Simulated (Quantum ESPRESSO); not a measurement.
# N K ELNES/XANES of HoN (Fm-3m) from DFT, part 3 of 3

What does one-electron theory with a core hole give for the N K edge of HoN (Fm-3m)?

Quantum ESPRESSO 7.5; X-ray absorption near-edge structure, plane-wave PAW PBEsol, one-electron final states by a Lanczos continued fraction.

So far. Step 8 (Spectrum with XCH, N atom 2): Main maxima below 24 eV (height): 4.6 eV (2.31), 9.0 eV (2.30), 15.1 eV (0.68), 19.2 eV (0.77), 21.5 eV (1.40) and 23.8 eV (2.22).  Step 8 (Spectrum with XCH, N atom 2): The total-energy difference is 401.16 eV. One term is added: -7.82 eV, since the hole is spin-paired here and a spin-polarised one costs that much less in the free atom (computed apart). The photon energy is then 393.34 eV.

**9. Another broadening**

The final state's lifetime shortens with energy, so measured features broaden above the edge; the saved Lanczos coefficients are redrawn with a width that grows.

File xspectra_plot.in:

```
&input_xspectra
   calculation='xanes_dipole', edge='K'
   prefix='x', outdir='tmp', xiabs=2, xe0=13.558
   xonly_plot=.true., x_save_file='xanes.sav'
   xniter=3000, xcheck_conv=20, xerror=0.005
   xcoordcrys=.false., xepsilon(1)=1, xepsilon(2)=0, xepsilon(3)=0
/
&plot
   xnepoint=413, xemin=-10, xemax=45, terminator=.true., cut_occ_states=.true.
   gamma_mode='variable', gamma_energy(1)=4, gamma_energy(2)=25, gamma_value(1)=0.3, gamma_value(2)=2.5
/
&pseudos
   filecore='../N.wfc'
/
&cut_occ
   cut_desmooth=0.1, cut_stepl=0.05, cut_stepu=0.05, cut_ierror=1e-5
/
5 6 6 0 0 0
```

Command:

```console
$ OMP_NUM_THREADS=1 xspectra.x -in xspectra_plot.in > xspectra_plot.out
```

The log of the run:

```text
     [... banner and references ...]
Reading input_file
     -------------------------------------------------------------------------

     calculation: xanes_dipole

     xonly_plot: TRUE
        => only the spectrum plot

     main plot parameters:
        cut_occ_states: TRUE
        gamma_mode:  variable
        -> first, constant up to point ( 4.00, 0.30) [eV]
        -> then, linear up to point (25.00, 2.50) [eV]
        -> finally, constant up to xemax
        xemin [eV]: -10.00
        xemax [eV]:  45.00
        xnepoint:  413
[...]
xemin [eV]: -10.00
        xemax [eV]:  45.00
        xnepoint:  413
        energy-dependent broadening parameter:
         -> first, constant up to point ( 4.00, 0.30) [eV]
         -> then, linear up to point (25.00, 2.50) [eV]
         -> finally, constant up to xemax
        Core level energy [eV]:  -409.9
         (from electron binding energy of neutral atoms in X-ray data booklet)

     Cross-section successfully written in xanes.dat

     -------------------------------------------------------------------------
                                END JOB XSpectra
     -------------------------------------------------------------------------
[key lines of the parts left out:]
Fermi level [eV]:  13.8947
```

Wall time 4.5 s (1 MPI rank of Intel Xeon 6975P-C (Granite Rapids), shared host); peak memory 0.05 GiB.

With a Lorentzian half width 0.3 eV up to 4 eV, rising linearly to 2.5 eV at 25 eV, the maxima are 4.6 eV (2.31), 8.8 eV (1.79) and 23.1 eV (1.04).

**10. Reference energy of the supercell**

The cell and mesh change for the next run, so it gets a reference energy of its own.

File scf.in:

```
&control
   calculation='scf', prefix='x', pseudo_dir='../pp', outdir='tmp', tprnfor=.true.
/
&system
   ibrav=0, nat=6, ntyp=2, nbnd=29
   ecutwfc=46, ecutrho=410
   occupations='smearing', smearing='mv', degauss=0.015
/
&electrons
   conv_thr=6.0e-08, electron_maxstep=120
   mixing_beta=0.5
/
ATOMIC_SPECIES
Ho 1.0 Ho.pbesol-spdn-kjpaw.UPF
N 1.0 N.pbesol-n-kjpaw.UPF
CELL_PARAMETERS angstrom
  0.00000000 2.43500000 -2.43500000
  0.00000000 2.43500000 2.43500000
  7.30500000 -2.43500000 0.00000000
ATOMIC_POSITIONS crystal
Ho   0.00000000 0.00000000 0.00000000
Ho   0.66666667 0.66666667 0.33333333
Ho   0.33333333 0.33333333 0.66666667
N    0.16666667 0.16666667 0.33333333
N    0.83333333 0.83333333 0.66666667
N    0.50000000 0.50000000 0.00000000
K_POINTS automatic
8 8 8 0 0 0
```

Command:

```console
$ OMP_NUM_THREADS=1 mpirun --oversubscribe --bind-to none -np 4 pw.x -nk 4 -in scf.in > scf.out
```

The log of the run:

```text
     [... banner and references ...]
[banner, memory and clock lines left out]
Found identity + ( -0.3333 -0.3333  0.3333) symmetry
     This is a supercell, fractional translations are disabled
     using ibrav=0 with symmetry is DISCOURAGED, use correct ibrav instead

     G-vector sticks info

     bravais-lattice index     =            0
     lattice parameter (alat)  =       6.5075  a.u.
     unit-cell volume          =     584.5811 (a.u.)^3
[...]
atom    3 type  1   force =    -0.00000025    0.00000000    0.00000000
     atom    4 type  2   force =    -0.00000013    0.00000000    0.00000000
     atom    5 type  2   force =     0.00000013   -0.00000000    0.00000000
     atom    6 type  2   force =     0.00000000    0.00000000    0.00000000

     Total force =     0.000000     Total SCF correction =     0.000007
     SCF correction compared to forces is large: reduce conv_thr to get better values

     XML data file, charge density, pseudopotentials, collected wavefunctions
[key lines of the parts left out:]
!    total energy              =   -1868.07526802 Ry
the Fermi energy is    12.1967 ev
convergence has been achieved in  14 iterations
```

Wall time 23 s (4 MPI ranks); peak memory 0.18 GiB.

**11. Supercell with XCH, N atom 2**

A smaller cell brings the holes closer; here they are 3.4 Å apart.

Changed against the first core-hole run: supercell atoms from 12 to 6.

scf.in: that of step 10 with these lines changed.

```diff
@@ -4,3 +4,3 @@
 &system
-   ibrav=0, nat=6, ntyp=2, nbnd=29
+   ibrav=0, nat=6, ntyp=3, nbnd=30
    ecutwfc=46, ecutrho=410
@@ -14,2 +14,3 @@
 Ho 1.0 Ho.pbesol-spdn-kjpaw.UPF
+N0 1.0 N.pbesol-n-kjpaw-1sch.UPF
 N 1.0 N.pbesol-n-kjpaw.UPF
@@ -23,3 +24,3 @@
 Ho   0.33333333 0.33333333 0.66666667
-N    0.16666667 0.16666667 0.33333333
+N0   0.16666667 0.16666667 0.33333333
 N    0.83333333 0.83333333 0.66666667
```

The log of the run:

```text
     [... banner and references ...]
[banner, memory and clock lines left out]
using ibrav=0 with symmetry is DISCOURAGED, use correct ibrav instead

     G-vector sticks info

     bravais-lattice index     =            0
     lattice parameter (alat)  =       6.5075  a.u.
     unit-cell volume          =     584.5811 (a.u.)^3
     number of atoms/cell      =            6
     number of atomic types    =            3
[...]
atom    2 type  1   force =    -0.00000000    0.00000000    0.00000000
     atom    3 type  1   force =     0.02751012    0.00000000    0.00000000
     atom    4 type  2   force =     0.00000000    0.00000000    0.00000000
     atom    5 type  3   force =    -0.01849032    0.00000000    0.00000000
     atom    6 type  3   force =     0.01849032    0.00000000    0.00000000

     Total force =     0.046876     Total SCF correction =     0.000135

     XML data file, charge density, pseudopotentials, collected wavefunctions
[key lines of the parts left out:]
!    total energy              =   -1875.13120646 Ry
the Fermi energy is    14.0464 ev
convergence has been achieved in  14 iterations
```

It took 25 s on 4 MPI ranks; peak memory 0.18 GiB; 99 s of CPU time.

**12. Spectrum with XCH, N atom 2**

Changed against the first core-hole run: supercell atoms from 12 to 6.

File xspectra.in:

```
&input_xspectra
   calculation='xanes_dipole', edge='K'
   prefix='x', outdir='tmp', xiabs=2, xe0=14.0464
   xonly_plot=.false., x_save_file='xanes.sav'
   xniter=3000, xcheck_conv=20, xerror=0.005
   xcoordcrys=.false., xepsilon(1)=1, xepsilon(2)=0, xepsilon(3)=0
/
&plot
   xnepoint=413, xemin=-10, xemax=45, terminator=.true., cut_occ_states=.true.
   xgamma=0.4
/
&pseudos
   filecore='../N.wfc'
/
&cut_occ
   cut_desmooth=0.1, cut_stepl=0.05, cut_stepu=0.05, cut_ierror=1e-5
/
9 9 9 0 0 0
```

Command:

```console
$ OMP_NUM_THREADS=1 mpirun --oversubscribe --bind-to none -np 4 xspectra.x -nk 4 -in xspectra.in > xspectra.out
```

The log of the run:

```text
     [... banner and references ...]
Reading input_file

     calculation: xanes_dipole

     xepsilon  [cartesian coordinates]:   1.000000   0.000000   0.000000

     xonly_plot: FALSE
        => complete calculation: Lanczos + spectrum plot

     filecore (core-wavefunction file): ../N.wfc

     main plot parameters:
        cut_occ_states: TRUE
        gamma_mode:  constant
        -> using xgamma [eV]:  0.40
        xemin [eV]: -10.00
        xemax [eV]:  45.00
        xnepoint:  413
        xe0 [eV]:  14.046400 (energy zero read in input file)

[...]
Results of STEP 1 successfully written in x_save_file
     x_save_file name:
     ->  xanes.sav
     x_save_file version:  2

     ... End STEP 1 ...

     ... Begin STEP 2 ...

     The spectrum is calculated using the following parameters:
        xe0 [eV]:   14.0464
        the occupied states are elimintate from the spectrum
        xemin [eV]: -10.00
        xemax [eV]:  45.00
        xnepoint:  413
        constant broadening parameter [eV]:    0.400
        Core level energy [eV]:  -409.9
         (from electron binding energy of neutral atoms in X-ray data booklet)

     Cross-section successfully written in xanes.dat

     ... End STEP 2 ...

                                END JOB XSpectra
```

Run time: 2.8 min. Hardware: 4 MPI ranks; peak memory 0.14 GiB; 11 min of CPU time.

These settings depart from the first run's and aren't meant as converged.

Against the first run the r.m.s. difference is 32 %. A shift of -1.0 eV leaves 20 %. Another feature, at 7.1 eV (2.01), becomes the highest below 16 eV; the one at 4.6 eV (2.31) is now at 5.0 eV (1.71).

| E (eV) | first run | this run |
| --- | --- | --- |
| -2.0 | 0.06 | 0.07 |
| -0.5 | 0.14 | 0.20 |
| 1.0 | 0.63 | 0.95 |
| 2.5 | 1.28 | 1.93 |
| 4.0 | 2.06 | 1.64 |
| 5.5 | 1.47 | 1.54 |
| 7.0 | 1.24 | 1.95 |
| 8.5 | 2.10 | 1.47 |
| 10.0 | 1.29 | 1.07 |
| 11.5 | 0.77 | 0.51 |
| 13.0 | 0.46 | 0.53 |
| 14.5 | 0.57 | 0.68 |
| 16.0 | 0.29 | 0.20 |
| 17.5 | 0.20 | 0.35 |
| 19.0 | 0.70 | 0.73 |
| 20.5 | 0.60 | 1.22 |
| 22.0 | 1.28 | 1.60 |
| 23.5 | 2.05 | 1.40 |
| 25.0 | 0.76 | 0.52 |
| 26.5 | 0.48 | 0.48 |
| 28.0 | 0.46 | 0.47 |
| 29.5 | 0.46 | 0.37 |
| 31.0 | 0.32 | 0.33 |

**13. What the core hole does**

Both curves are counted from their own zero, so only the shift of weight within the empty states shows.

| E (eV) | no hole | XCH |
| --- | --- | --- |
| -2.0 | 0.03 | 0.06 |
| -1.0 | 0.05 | 0.09 |
| 0.0 | 0.10 | 0.27 |
| 1.0 | 0.23 | 0.63 |
| 2.0 | 0.43 | 1.07 |
| 3.0 | 0.62 | 1.44 |
| 4.0 | 0.87 | 2.06 |
| 5.0 | 1.16 | 1.92 |
| 6.0 | 1.62 | 1.31 |
| 7.0 | 1.68 | 1.24 |
| 8.0 | 1.32 | 1.63 |
| 9.0 | 1.15 | 2.29 |
| 10.0 | 1.62 | 1.29 |
| 11.0 | 2.64 | 0.98 |
| 12.0 | 1.77 | 0.61 |
| 13.0 | 1.37 | 0.46 |
| 14.0 | 0.68 | 0.56 |
| 15.0 | 0.67 | 0.66 |
| 16.0 | 0.68 | 0.29 |
| 17.0 | 0.69 | 0.18 |
| 18.0 | 0.23 | 0.27 |
| 19.0 | 0.19 | 0.70 |
| 20.0 | 0.38 | 0.55 |
| 21.0 | 0.61 | 0.97 |
| 22.0 | 0.45 | 1.28 |
| 23.0 | 1.02 | 1.66 |
| 24.0 | 1.02 | 2.13 |
| 25.0 | 1.49 | 0.76 |
| 26.0 | 2.58 | 0.47 |
| 27.0 | 0.86 | 0.50 |
| 28.0 | 0.68 | 0.46 |
| 29.0 | 0.58 | 0.51 |
| 30.0 | 0.59 | 0.40 |
| 31.0 | 0.59 | 0.32 |
| 32.0 | 0.40 | 0.34 |

With each curve scaled to its own mean, the area from −2 to 6 eV with the hole is 8.2 against 4.3, and the centre of weight from −1 to 20 eV moves by -1.6 eV: the hole pulls the absorber's empty states down.

**14. Outcome**

| Quantity | Value |
| --- | --- |
| absorber and edge | N K, atom 2 of the ground-state input (counted from 1) |
| surroundings | 6 Ho at 2.43 Å (octahedral, site symmetry m-3m) |
| highest intensity below 16 eV | 4.6 eV above the zero, height 2.31 |
| photon energy of the zero, with the added terms | 393.3 eV (raw 401.2 eV; PBEsol puts this hole about 2 eV below PBE, itself good to a few eV) |

What this shows: The N K edge of atom 2, with 6 Ho at 2.43 Å (octahedral, site symmetry m-3m), has its highest intensity of the first 16 eV at 4.6 eV above the zero, near 398 eV in photon energy (PBEsol puts this hole about 2 eV below PBE, itself good to a few eV), 2.3 times the mean level of the first 20 eV (Lorentzian half width 0.4 eV). With each curve scaled to its own mean, the area from −2 to 6 eV with the hole is 8.2 against 4.3, and the centre of weight from −1 to 20 eV moves by -1.6 eV: the hole pulls the absorber's empty states down. A cell with holes 3.4 Å apart changes the curve by 32 % r.m.s. (20 % after the best shift). 2 further runs of this session are left out of this account as redundant. The run has no spin polarisation, although Ho can carry a moment. Lanthanide 4f electrons are frozen in the core. The holes are only 6.0 Å apart, so the shape is probably not converged with cell size; no larger cell was run here. Lifetime broadening is put in by hand, and intensities beyond about 20 eV depend on it and on the partial waves. The structure is a published determination, not relaxed.

[Banner, clock and machine lines of the logs are left out without a mark of their own.]

[Logs are printed without paths, hosts, clocks, repeated set-up lines and the standing remarks that a program may print on its own settings, such as how far it seeks lower states.]

[Hosts, paths, dates, database ids (printed as entryN), source tags and the programs' standing remarks are cut or masked in the printed files.]

[Lists of maxima count a maximum above −3 eV only where it reaches 4 % of the highest in the window and stands out from its surroundings by 2 % of it (1.5 % where it reaches 55 %); shoulders and weaker maxima are passed over, and of the rest the first, up to two pre-edge ones and the few strongest are named.]
